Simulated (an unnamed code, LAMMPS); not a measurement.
# Settings and their price: glassy 63GeO2-37SiO2 (mol %) (105 atoms)

Density of this cell: 2.97 g/cm³. The cell holds 105 atoms: 22 Ge, 13 Si and 70 O. Its edges and angles: a = 11.996 Å, b = 11.996 Å, c = 11.996 Å, α = 90.0°, β = 90.0°, γ = 90.0°. 105 atoms (22 Ge, 13 Si, 70 O) placed at random at 3.15 g/cm³, melted at 4000 K for 10 ps at fixed volume with the Morse and Coulomb pair potential with partial charges (Pedone, Malavasi, Menziani, Cormack and Segre, J. Phys. Chem. B 110, 11780 (2006)). Quenched from 4000 K to 300 K at 25 K/ps and fixed volume, held 10 ps at zero pressure, then minimised at fixed cell.

Geometry: as built.

Reference run: Kohn-Sham DFT, PBE, PAW (set soft_2), plane waves (unnamed code), cutoff 420 eV, Γ point, fixed occupations.

- r.m.s. force component: 0.8129 eV/Å
- pressure: 4.24 GPa
- gap (highest filled to lowest empty level): 1.695 eV
- SCF cycles: 10
- time: 45 s on 4 threads of Intel Xeon Platinum 8259CL at 2.50GHz (Skylake/Cascade Lake), shared host

**Question.** The same geometry is run again with each of these changes. How far do the results move, and how long does each run take?
- functional HSE06
- functional r2SCAN (500 eV)
- functional LDA
- functional PBEsol

Each row is set against the plane-wave reference (Kohn-Sham DFT, PBE, PAW (set soft_2), plane waves; r.m.s. force component 0.813 eV/Å). Times are for 4 threads of Intel Xeon Platinum 8259CL at 2.50GHz (Skylake/Cascade Lake), shared host. The reference's time includes grids, which some other runs skip.

```tsv
run	Δ force, r.m.s. (meV/Å)	share of r.m.s. force (%)	Δ pressure (GPa)	Δ gap (eV)	cycles	time	host memory (GiB)
reference	-	-	-	-	10	45 s	2.5
functional HSE06	165	20.3	-4.87	1.72	20	12 min	6.5
functional r2SCAN (500 eV)	139	17.1	-4.81	0.601	10	89 s	5.1
functional LDA	195	24.0	-6.56	-0.0905	11	39 s	2.4
functional PBEsol	94.0	11.6	-2.90	-0.0226	10	36 s	2.5
```

Among the changes of functional, dispersion, potentials or spin set against this reference, functional LDA moves the forces most, by 195 meV/Å r.m.s. (24 %). The gap changes by +1.72 eV with HSE06. 

[Logs are printed without paths, hosts, clocks, repeated set-up lines and the standing remarks that a program may print on its own settings, such as how far it seeks lower states.]

[Hosts, paths, dates, database ids (printed as entryN), source tags and the programs' standing remarks are cut or masked in the printed files.]
